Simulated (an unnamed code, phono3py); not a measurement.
# Scattering channels in RbCl (Fm-3m), one at a time, part 2 of 2

The second- and third-order constants of RbCl come from an earlier supercell run; what does phono3py make of them?

What experiment has found for this phase:
- thermal conductivity 2.8 W/m/K near room temperature (given in “Combining the AFLOW GIBBS and Elastic Libraries to efficiently and robustly screen thermo-mechanical properties of solids”, 2017, arXiv:1611.05714)

phono3py 4.10.0; DFT LDA, scalar-relativistic, plane waves, PAW; phono3py on the unnamed code's force constants.

So far, κ at 300 K (W/m/K): step 2 (relaxation-time solution) 4.96; step 16 (solver LBTE) 5.10; step 17 (solver RTA with coherences (SMM19)) 5.02; step 18 (delta function Gaussian, sigma 0.03 THz) 4.98; step 19 (delta function Gaussian, sigma 1 THz) 5.44.

The database entry behind the starting cell differs from later determinations by our own check (about 0.5 % short), so it need not match the best structure at ambient conditions.

### 21. Without the dipole term, third order supercell 3×3×3, supercell 6×6×6 (continued)

W/m/K. Kappa, by row:

| T (K) | xx | yy | zz | yz | xz | xy |
| --- | --- | --- | --- | --- | --- | --- |
| 100 | 15.88 | 15.88 | 15.88 | 0 | 0 | 0 |
| 300 | 4.986 | 4.986 | 4.986 | 0 | 0 | 0 |

κ at 300 K goes from 4.96 to 4.99 W/(m K). Only the interpolation between the solved wavevectors changes, and the fewer these are, the more it matters.

### 22. A changed mass, third order supercell 3×3×3, supercell 6×6×6

Changing one mass at fixed force constants separates the effect of mass from that of bonding.

phono3py.yaml

```yaml
phono3py:
  version: "4.10.0"
  frequency_unit_conversion_factor: 15.633302
  symmetry_tolerance: 1.00000e-05

physical_unit:
  atomic_mass: "AMU"
  length: "angstrom"

space_group:
  type: "Fm-3m"
  number: 225
  Hall_symbol: "-F 4 2 3"

primitive_matrix:
- [  1.000000000000000,  0.000000000000000,  0.000000000000000 ]
- [  0.000000000000000,  1.000000000000000,  0.000000000000000 ]
- [  0.000000000000000,  0.000000000000000,  1.000000000000000 ]

supercell_matrix:
- [   3,   0,   0 ]
- [   0,   3,   0 ]
- [   0,   0,   3 ]

# [primitive_cell block left out]
unit_cell:
  lattice:
  - [     0.000000000000000,     3.188540650900000,     3.188540650900000 ] # a
  - [     3.188540650900000,     0.000000000000000,     3.188540650900000 ] # b
  - [     3.188540650900000,     3.188540650900000,     0.000000000000000 ] # c
  points:
  - symbol: Rb # 1
    coordinates: [  0.000000000000000,  0.000000000000000,  0.000000000000000 ]
    mass: 85.467800
    reduced_to: 1
  - symbol: Cl # 2
    coordinates: [  0.500000000000000,  0.500000000000000,  0.500000000000000 ]
    mass: 35.450000
    reduced_to: 2

# [supercell block left out]
phonon_supercell_matrix:
- [   6,   0,   0 ]
- [   0,   6,   0 ]
- [   0,   0,   6 ]

# [phonon_primitive_cell block left out]
# [phonon_supercell block left out]
nac:
  born_effective_charge:
  - # 1 (Rb)
    - [  1.157822255154862,  0.000000000000000,  0.000000000000000 ]
    - [  0.000000000000000,  1.157822255154862,  0.000000000000000 ]
    - [  0.000000000000000,  0.000000000000000,  1.157822255154862 ]
  - # 2 (Cl)
    - [ -1.157822255154862,  0.000000000000000,  0.000000000000000 ]
    - [  0.000000000000000, -1.157822255154862,  0.000000000000000 ]
    - [  0.000000000000000,  0.000000000000000, -1.157822255154862 ]
  dielectric_constant:
    - [  2.518556897856578,  0.000000000000000,  0.000000000000000 ]
    - [  0.000000000000000,  2.518556897856579,  0.000000000000000 ]
    - [  0.000000000000000,  0.000000000000000,  2.518556897856579 ]
  unit_conversion_factor: 14.399645
```

The run is started by

```sh
> phono3py phono3py.yaml --mesh 17 17 17 --br --mass 42.734 35.450 --ts 100 300
```

Wall time 8.9 s (16 threads of Arm Neoverse V2, shared host); peak memory 0.22 GiB; 85 s of CPU time.

This step gave:

| Property | Result |
| --- | --- |
| κ at 300 K | 8.226 W/m/K |
| κ xx, yy, zz at 300 K | 8.226, 8.226, 8.226 W/m/K |

W/m/K. Kappa, by row:

| T (K) | xx | yy | zz | yz | xz | xy |
| --- | --- | --- | --- | --- | --- | --- |
| 100 | 25.42 | 25.42 | 25.42 | 0 | 0 | 0 |
| 300 | 8.226 | 8.226 | 8.226 | 0 | 0 | 0 |

Without isotope scattering in either run, κ at 300 K goes from 5.03 to 8.23 W/(m K).

### 23. Mass disorder, third order supercell 3×3×3, supercell 6×6×6

A typed mass variance takes the place of the natural one on the sites of one element, as a model of more or less disorder.

phono3py.yaml is that of step 22.

The run is started by

```sh
> phono3py phono3py.yaml --mesh 17 17 17 --br --isotope --mv 0.0001097 0.003 --ts 100 150 200 300 400 500
```

It took 10 s on 16 threads; peak memory 0.22 GiB; 94 s of CPU time.

This step gave:

| Item | Value |
| --- | --- |
| κ at 300 K | 4.867 W/m/K |
| κ xx, yy, zz at 300 K | 4.867, 4.867, 4.867 W/m/K |

W/m/K. Kappa, by row:

| T (K) | xx | yy | zz | yz | xz | xy |
| --- | --- | --- | --- | --- | --- | --- |
| 100 | 15.21 | 15.21 | 15.21 | 0 | 0 | 0 |
| 150 | 9.827 | 9.827 | 9.827 | 0 | 0 | 0 |
| 200 | 7.312 | 7.312 | 7.312 | 0 | 0 | 0 |
| 300 | 4.867 | 4.867 | 4.867 | 0 | 0 | 0 |
| 400 | 3.657 | 3.657 | 3.657 | 0 | 0 | 0 |
| 500 | 2.932 | 2.932 | 2.932 | 0 | 0 | 0 |

κ at 300 K goes from 4.96 in the base run to 4.87 W/(m K).

### 24. A faulty attempt, third order supercell 3×3×3, supercell 6×6×6

This input was changed on purpose, to see how the program answers.

phono3py.yaml is that of step 23.

The run is started by

```sh
> phono3py phono3py.yaml --mesh 9 9 9 --br --boundary-mfp 0.0001 --ts 300
```

Run time: 3 s. Hardware: 16 threads; peak memory 0.22 GiB.

The run finished. A setting was moved off its sound value on purpose, so it serves as a test and not as the result.

The fault put into the input: a boundary length far too short, shorter than a bond, with which κ at 300 K comes out at 0.0412 W/(m K).

### 25. Summary of results

| Quantity | Value |
| --- | --- |
| κ at 300 K, RTA, natural isotopes, mesh 17×17×17 | 4.96 W/m/K |
| κ at 300 K, RTA, pure, mesh 17×17×17 | 5.03 W/m/K |
| κ at 300 K, LBTE, mesh 17×17×17 | 5.10 W/m/K |
| κ at 300 K, with coherences, mesh 17×17×17 | 5.02 W/m/K |
| κ at 300 K, no dipole term, mesh 17×17×17 | 4.99 W/m/K |

On these constants κ of RbCl at 300 K is 4.96 W/(m K) in the base run, by relaxation time; smearing and coherences move that between 4.96 and 5.44. The full solution gives 5.10 W/(m K) (phono3py, mesh 17×17×17). On the same constants and mesh the unnamed code's figure, which includes its coherence part, and phono3py's, which doesn't, differ by up to 2.3 %; with phono3py's own coherence part added, which is defined differently, the largest difference is 0.21 %. The last step of the mesh series (25 to 31) moves κ at 300 K by -0.3 %, while the coarsest mesh gives 63 % of the densest value. Normal processes make 57 % of the three-phonon scattering at 300 K, weighting modes by their heat capacity. A boundary length of 0.03 µm leaves 58 % of κ at 300 K. A boundary length of 0.1 µm leaves 79 % of κ at 300 K. Scaling the mass of Rb by 0.5 at fixed force constants, a model exercise, multiplies the isotope-free κ by 1.64. A mass variance of 0.003 on the Cl sites, typed in place of the natural one, gives 98 % of the base value. A measured thermal conductivity near room temperature is 2.8 W/m/K (arXiv:1611.05714); the calculated 5.10 W/m/K differs by +82 %. The relaxed cell is 8 % smaller in volume than the database cell, which stiffens most phonons and usually raises κ; no run here tested that. Four-phonon, defect and boundary scattering, which are left out, would lower the calculated value; thermal expansion is left out too. The cell of these runs is 8 % smaller in volume than the database cell; frequencies and all that rests on them shift with it.

[Logs are printed without paths, hosts, clocks, repeated set-up lines and the standing remarks that a program may print on its own settings, such as how far it seeks lower states.]

[Hosts, paths, dates, database ids (printed as entryN), source tags and the programs' standing remarks are cut or masked in the printed files.]

[A step with changed settings may run another functional than the one named; its input shows which.]
